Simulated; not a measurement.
## GaN (F-43m): free strain along [001] against strain, fitted and tested on a withheld row

System: GaN (F-43m), 1 N and 1 Ga in the cell. From the study “GaN (F-43m) under biaxial strain in the (001) plane”.

Method: DFT PBE, scalar-relativistic, plane waves, PAW; PAW set soft_1. Settings shared by all rows: cutoff 420 eV. Only the zone centre was solved, so an instability at another wavevector cannot show here.

Stress is positive in compression; energies are extrapolated to zero smearing, and E0 is that at rest; the axis is the normal of the plane; the edges not held and the atoms are relaxed in each cell.

Computed values, one withheld:

| strain (%) | free strain along [001] (%) |
| --- | --- |
| -4 | 3.949 |
| -3 | 2.996 |
| -2 | 2.021 |
| -1 | 1.024 |
| 0 | 0.000 |
| 1 | -1.045 |
| 2 | ? |
| 3 | -3.218 |
| 4 | -4.345 |

Q: Choose a law, fit it, and give the withheld free strain along [001] (strain = 2 %).

**Law.** A free edge answers a strain in proportion at first, so a cubic holds the ratio and its change. In symbols, y = c0 + c1 x + c2 x² + c3 x³, both in %, with free strain along [001] in %.

**Fit.** Least squares on 8 rows gives c0 = 0.0011967, c1 = -1.03426, c2 = -0.012452 and c3 = -1.5585e-4.

| strain (%) | computed | fit | computed − fit |
| --- | --- | --- | --- |
| -4 | 3.949 | 3.9490 | 0.0000 |
| -3 | 2.996 | 2.9961 | -0.0001 |
| -2 | 2.021 | 2.0212 | -0.0002 |
| -1 | 1.024 | 1.0232 | 0.0008 |
| 0 | 0.000 | 0.0012 | -0.0012 |
| 1 | -1.045 | -1.0457 | 0.0007 |
| 3 | -3.218 | -3.2179 | -0.0001 |
| 4 | -4.345 | -4.3450 | 0.0000 |

At zero strain the ratio is −c1 = 1.03, which for a (001) plane of a cubic crystal is 2 C12/C11.

**Prediction.** At strain = 2 % the law predicts -2.1184 %. The computed value is -2.118 %, within one unit of its last digit of the prediction. The row lies between fitted rows, so this is an interpolation. The miss is of the size of the rounding of the printed values.

Measured cost of this study's runs, whether or not they are used above (PBE, GaN, 2 atoms, cutoff 420 eV), all on 4 threads of Arm Neoverse V2, shared host:

| run | k-mesh | runs | wall time |
| --- | --- | --- | --- |
| cell relaxation | 10×10×10 | 1 | 3.2 s |
| cell relaxation | 16×16×16 | 9 | 2.5 to 14 s each |
| DFPT phonons | 16×16×16 | 9 | 37 s to 2.3 min each |

[Hosts, paths, dates, database ids (printed as entryN), source tags and the programs' standing remarks are cut or masked in the printed files.]
